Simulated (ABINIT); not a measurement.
## Quasiparticle gap of GaS (P6_3/mmc) in ABINIT

How does a plane-wave GW calculation on GaS (P6_3/mmc) run from the first input to the gap?

Calculated with ABINIT 10.8.3; PBE and many-body steps on it, plane waves.

**The experiments to reproduce.**

- Gap 3.05 eV: direct gap; 77 K; bulk crystal (earlier work) (quoted in “Vapor-liquid-solid growth of highly-mismatched semiconductor nanowires with high-fidelity van der Waals layer stacking”, 2022, arxiv:2211.03366).

- Gap 2.58 eV: indirect gap from Tauc plot; optical absorption, Tauc plot; 300 K; bulk crystal (layered crystal grown by chemical vapour transport with I2) (“Photoelectric Properties of GaS1−xSex (0 ≤ x ≤ 1) Layered Crystals”, 2024, pmc:11054839).

- Gap 2.52 eV: optical gap from photocurrent edge; photoconductivity spectroscopy; bulk crystal (thick flake, 300-350 nm, on Au electrodes) (“Growth and Liquid-Phase Exfoliation of GaSe1−xSx Crystals”, 2022, pmc:9605154).

Most raw output is cut from this account.

**1. The starting structure**

It takes space group P6_3/mmc (No. 194, hexagonal). The conventional cell has a = 3.585 Å, b = 3.585 Å, c = 15.500 Å, α = 90.00°, β = 90.00°, γ = 120.00°. Ga has 3 S at 2.34 Å and 1 Ga at 2.48 Å nearest. S has 3 Ga at 2.34 Å nearest. Farther neighbours and most contacts between anions are not listed.

The cell and positions come from the Crystallography Open Database and are kept as given unless a step says otherwise.

**2. Ground state**

This step: ABINIT 10.8.3; DFT, PBE, plane waves, norm-conserving pseudopotentials.

The ground-state density comes first.

Input file run.abi:

```
acell 3*1.0 Angstrom
rprim 
  3.585000000019 -0.000000000004 0.000000000000
  -1.792500000006 3.104701072586 0.000000000000
  0.000000000000 0.000000000000 15.500000000000
ntypat 2
znucl 31 16
natom 8
typat 1 1 1 1 2 2 2 2
xred 
  0.333333333333 0.666666666667 0.170000000000
  0.666666666667 0.333333333333 0.670000000000
  0.333333333333 0.666666666667 0.330000000000
  0.666666666667 0.333333333333 0.830000000000
  0.333333333333 0.666666666667 0.600000000000
  0.666666666667 0.333333333333 0.100000000000
  0.333333333333 0.666666666667 0.900000000000
  0.666666666667 0.333333333333 0.400000000000
pp_dirpath "pseudos"
pseudos "Ga.upf, S.upf"
ecut 45
ngkpt 6 6 1
nshiftk 1
shiftk 0 0 0
kptopt 1
chksymbreak 0
nband 62
occopt 1
tolvrs 1e-08
nstep 60
prtwf 0
optforces 0
optstress 0
indata_prefix "in"
outdata_prefix "out"
tmpdata_prefix "tmp"
```

The run is started by

```sh
$ OMP_NUM_THREADS=1 mpirun -n 4 abinit run.abi > log
```

The job ended after 2.2 min (4 MPI ranks of AMD EPYC 9R14 (Zen 4), shared host; peak memory 0.83 GiB).

Numbers from this step:

```
total energy               : -28230.3241 eV
gap                        : 1.581 eV
k of the valence top       : 0, 0, 0
k of the conduction bottom : 0.5, 0, 0
least direct gap           : 1.643 eV
```

The gap is indirect, with the least direct gap 0.06 eV higher.

**3. Bands along the symmetry lines**

Levels along a band path, at the cheap level, show where the edges lie and whether the meshes to come will hold them.

Edit run.abi of step 2 so:

```diff
@@ -21,14 +21,44 @@
 ecut 45
-ngkpt 6 6 1
-nshiftk 1
-shiftk 0 0 0
-kptopt 1
-chksymbreak 0
-nband 62
-occopt 1
-tolvrs 1e-08
-nstep 60
+iscf -2
+irdden 1
+kptopt 0
+nkpt 30
+kpt 
+  0.00000000 0.00000000 0.00000000
+  0.16666667 0.00000000 0.00000000
+  0.33333333 0.00000000 0.00000000
+  0.50000000 0.00000000 0.00000000
+  0.44444444 0.11111111 0.00000000
+  0.38888889 0.22222222 0.00000000
+  0.33333333 0.33333333 0.00000000
+  0.22222222 0.22222222 0.00000000
+  0.11111111 0.11111111 0.00000000
+  0.00000000 0.00000000 0.00000000
+  0.00000000 0.00000000 0.16666667
+  0.00000000 0.00000000 0.33333333
+  0.00000000 0.00000000 0.50000000
+  0.16666667 0.00000000 0.50000000
+  0.33333333 0.00000000 0.50000000
+  0.50000000 0.00000000 0.50000000
+  0.44444444 0.11111111 0.50000000
+  0.38888889 0.22222222 0.50000000
+  0.33333333 0.33333333 0.50000000
+  0.22222222 0.22222222 0.50000000
+  0.11111111 0.11111111 0.50000000
+  0.00000000 0.00000000 0.50000000
+  0.50000000 0.00000000 0.50000000
+  0.50000000 0.00000000 0.33333333
+  0.50000000 0.00000000 0.16666667
+  0.50000000 0.00000000 0.00000000
+  0.33333333 0.33333333 0.50000000
+  0.33333333 0.33333333 0.33333333
+  0.33333333 0.33333333 0.16666667
+  0.33333333 0.33333333 0.00000000
+istwfk *1
+nband 61
+nbdbuf 2
+tolwfr 1e-08
+nstep 40
 prtwf 0
-optforces 0
-optstress 0
+prtvol 0
 indata_prefix "in"
```

Elapsed: 4.3 min, on 4 MPI ranks; peak memory 0.94 GiB; 17 min of CPU time.

This step gave:

```yaml
gap: 1.581 eV
k_of_the_valence_top: 0, 0, 0
k_of_the_conduction_bottom: 0.5, 0, 0
least_direct_gap: 1.643 eV
```

The gap is 1.581 eV, as in the run before at this level.

The electronic bands at the labelled points (eV, zero at the top of the highest filled band):

```tsv
point	band 51	band 52	band 53	band 54	band 55	band 56	band 57	band 58
Γ	-1.45	-1.43	-1.43	0.00	1.64	2.34	2.84	3.05
M	-2.58	-2.37	-2.19	-1.64	1.58	1.68	2.07	2.36
K	-2.37	-2.37	-1.96	-1.96	1.78	2.30	3.16	3.16
Γ	-1.45	-1.43	-1.43	0.00	1.64	2.34	2.84	3.05
A	-1.46	-1.46	-0.73	-0.73	2.08	2.08	2.93	2.93
L	-2.58	-2.58	-1.91	-1.91	1.79	1.79	2.04	2.04
H	-2.55	-2.55	-1.84	-1.84	2.00	2.00	3.06	3.06
A	-1.46	-1.46	-0.73	-0.73	2.08	2.08	2.93	2.93
jump to L	-2.58	-2.58	-1.91	-1.91	1.79	1.79	2.04	2.04
M	-2.58	-2.37	-2.19	-1.64	1.58	1.68	2.07	2.36
jump to H	-2.55	-2.55	-1.84	-1.84	2.00	2.00	3.06	3.06
K	-2.37	-2.37	-1.96	-1.96	1.78	2.30	3.16	3.16
```

**4. Empty states on the mesh, 3×3×1 mesh, 167 bands**

The sums over transitions need many empty states on a uniform mesh; this step solves for them.

Input file run.abi:

```
acell 3*1.0 Angstrom
rprim 
  3.585000000019 -0.000000000004 0.000000000000
  -1.792500000006 3.104701072586 0.000000000000
  0.000000000000 0.000000000000 15.500000000000
ntypat 2
znucl 31 16
natom 8
typat 1 1 1 1 2 2 2 2
xred 
  0.333333333333 0.666666666667 0.170000000000
  0.666666666667 0.333333333333 0.670000000000
  0.333333333333 0.666666666667 0.330000000000
  0.666666666667 0.333333333333 0.830000000000
  0.333333333333 0.666666666667 0.600000000000
  0.666666666667 0.333333333333 0.100000000000
  0.333333333333 0.666666666667 0.900000000000
  0.666666666667 0.333333333333 0.400000000000
pp_dirpath "pseudos"
pseudos "Ga.upf, S.upf"
ecut 45
ngkpt 3 3 1
nshiftk 1
shiftk 0 0 0
kptopt 1
chksymbreak 0
iscf -2
irdden 1
istwfk *1
nband 167
nbdbuf 14
tolwfr 1e-09
nstep 60
prtvol 0
indata_prefix "in"
outdata_prefix "out"
tmpdata_prefix "tmp"
```

The run is started by

```sh
$ OMP_NUM_THREADS=1 mpirun -n 3 abinit run.abi > log
```

Wall time 2.3 min (3 MPI ranks); peak memory 0.5 GiB.

Numbers from this step:

| Item | Value |
| --- | --- |
| gap | 1.643 eV |
| k of the valence top | 0, 0, 0 |
| k of the conduction bottom | 0, 0, 0 |
| least direct gap | 1.643 eV |
| k points computed | 3 |
| lowest point of the top converged band, above the valence top | 32.09 eV |

On this mesh the gap is 1.643 eV. The earlier step found 1.581 eV, so this mesh misses an edge.

**5. Screening, 3×3×1 mesh, 153 bands, screening to 87.1 eV**

The RPA dielectric matrix is built and inverted for each q.

This step: RPA screening on PBE, plane waves, norm-conserving pseudopotentials.

Edit run.abi of step 4 so:

```diff
@@ -26,10 +26,11 @@
 chksymbreak 0
-iscf -2
-irdden 1
 istwfk *1
-nband 167
-nbdbuf 14
-tolwfr 1e-09
-nstep 60
-prtvol 0
+occopt 1
+irdwfk 1
+optdriver 3
+nband 153
+ecuteps 3.2
+inclvkb 2
+awtr 1
+symchi 1
 indata_prefix "in"
```

The run is started by

```sh
$ OMP_NUM_THREADS=1 mpirun -n 4 abinit run.abi > log
```

Run time: 90 s. Hardware: 4 MPI ranks; peak memory 2.3 GiB; 6 min of CPU time.

This step gave:

* ε∞ with local fields, on this mesh, along the program's q direction: 9.632
* the same without local fields: 11.03
* plasma frequency: 29.38 eV
* plane waves in the screening matrix: 329

Local fields lower ε∞ by 13 %. On a Γ-centred mesh this coarse the value itself is usually too large, while a short band sum pulls it down.

**6. Self-energy, 3×3×1 mesh, 153 bands, screening to 87.1 eV**

The self-energy is evaluated for the states that the input lists, and the levels follow from it, in one-shot runs by the linearised quasiparticle equation.

This step: G0W0 on PBE, plane waves, norm-conserving pseudopotentials.

Edit run.abi of step 5 so:

```diff
@@ -29,8 +29,15 @@
 irdwfk 1
-optdriver 3
+optdriver 4
 nband 153
+gwcalctyp 0
+ecutsigx 45
+symsigma 1
+nkptgw 1
+kptgw 
+  0.0000000000 0.0000000000 0.0000000000
+bdgw 
+  52 56
 ecuteps 3.2
-inclvkb 2
-awtr 1
-symchi 1
+irdscr 1
+ppmodel 1
 indata_prefix "in"
```

It took 11 s on 4 MPI ranks; peak memory 1.8 GiB.

This step gave:

| Property | Result |
| --- | --- |
| G0W0 gap on the points computed | 2.771 eV |
| starting gap on the mesh | 1.643 eV |
| k of the valence top | 0, 0, 0 |
| k of the conduction bottom | 0, 0, 0 |
| Z at the valence top | 0.785 |
| Z at the conduction bottom | 0.799 |
| least direct G0W0 gap on the computed points | 2.771 eV |

The gap on the mesh goes from 1.64 eV to 2.77 eV, a correction of +1.13 eV. The start differs from the 1.58 eV found before because the two sample other k points.

Limits: finite bands, cutoff and mesh; no spin-orbit coupling; coarse k mesh. v1 is the top filled band, c1 the lowest empty one. Levels before and after the correction, in eV, zero at the valence-band top of each column:

```tsv
	conduction bottom	valence top
Kohn-Sham	1.64	0.00
G0W0	2.77	0.00
```

```tsv
	level	energy (eV)
Kohn-Sham	Γ v3-v2	-1.425
Kohn-Sham	Γ v1	0.000
Kohn-Sham	Γ c1	1.643
Kohn-Sham	Γ c2	2.344
G0W0	Γ v3-v2	-1.504
G0W0	Γ v1	0.000
G0W0	Γ c1	2.771
G0W0	Γ c2	3.546
```

**7. Where the time went**

Times are wall times on the hardware named with each run, good to a factor of about two.

```tsv
step	time	share	memory (GiB)
ground state	2.2 min	21 %	0.83
bands along the symmetry lines	4.3 min	41 %	0.94
empty states on the mesh	2.3 min	22 %	0.5
screening	90 s	14 %	2.3
self-energy	11 s	2 %	1.8
```

**8. Results**

| Property | Result |
| --- | --- |
| PBE gap | 1.58 eV, indirect |
| G0W0 gap on the mesh | 2.77 eV |
| G0W0 gap over the zone (rigid shift) | 2.71 eV |
| GW settings | 3×3×1 mesh, 153 bands, screening to 87.1 eV, Godby-Needs plasmon pole |
| known limits | not at the basis limit; no spin-orbit coupling; coarse k mesh |

In words: G0W0 moves the gap on the mesh from 1.64 eV to 2.77 eV (+1.13 eV), with Z of 0.79 and 0.80 at the edges. The mesh misses the band edges by 0.06 eV in all; a rigid shift gives 2.71 eV for the zone. Local fields lower the RPA ε∞ on this mesh from 11.03 to 9.63; a Γ-centred mesh this coarse tends to raise both, most where the direct gap is narrow, while a short band sum lowers them. Only 1 of the mesh's irreducible points was corrected, so a valley elsewhere could overtake. The dearest step here is «bands along the symmetry lines». Against experiment, by G0W0@PBE: the direct gap of 2.77 eV lies −0.28 eV from the measured 3.05 eV (direct, 77 K, quoted 2022); the gap of 2.71 eV lies +0.13 eV from the measured 2.58 eV (indirect, 300 K, 2024); the gap of 2.71 eV lies +0.19 eV from the measured 2.52 eV (optical, 2022). An exciton line or allowed optical edge lies below the quasiparticle gap by the binding energy; a forbidden edge can push the onset above it. The calculation has static nuclei and no excitons; a measured gap holds zero-point and thermal motion, which mostly lowers it. Bands and cutoff are finite, so the gap is not at the basis limit. The miss can reach some tenths of an eV and take either sign; the mesh is an error of its own. In the G0W0 run levels were corrected at 1 k point alone, so a gap called «on the mesh» is the least over those, and an edge elsewhere would be missed. A denser mesh or path gives a starting gap of 1.58 eV: the GW mesh misses a band edge, so its gaps are not the fundamental one. The 3×3×1 mesh is coarse for this cell, which bears on the long-range parts of exchange and screening. The many-body steps are scalar-relativistic: spin-orbit coupling is not in them.

[Paths, hosts, dates, memory and timing lines, banners, echoed tables and standing remarks are left out of the program output.]

[Logs are printed without paths, hosts, clocks, repeated set-up lines and the standing remarks that a program may print on its own settings, such as how far it seeks lower states.]

[Runs of the session that timed out or met a known fault of the program may be left out.]

[Hosts, paths, dates, database ids (printed as entryN), source tags and the programs' standing remarks are cut or masked in the printed files.]

[G0W0 gaps are taken among the corrected bands and points alone; a level outside them can change the order at an edge.]

[Where the unnamed code stands beside ABINIT at settings called matched, ABINIT's density can come from a denser mesh and the files from another edition; pairs whose starting gaps differed by over 0.03 eV were left out, so agreement reads better than it is.]
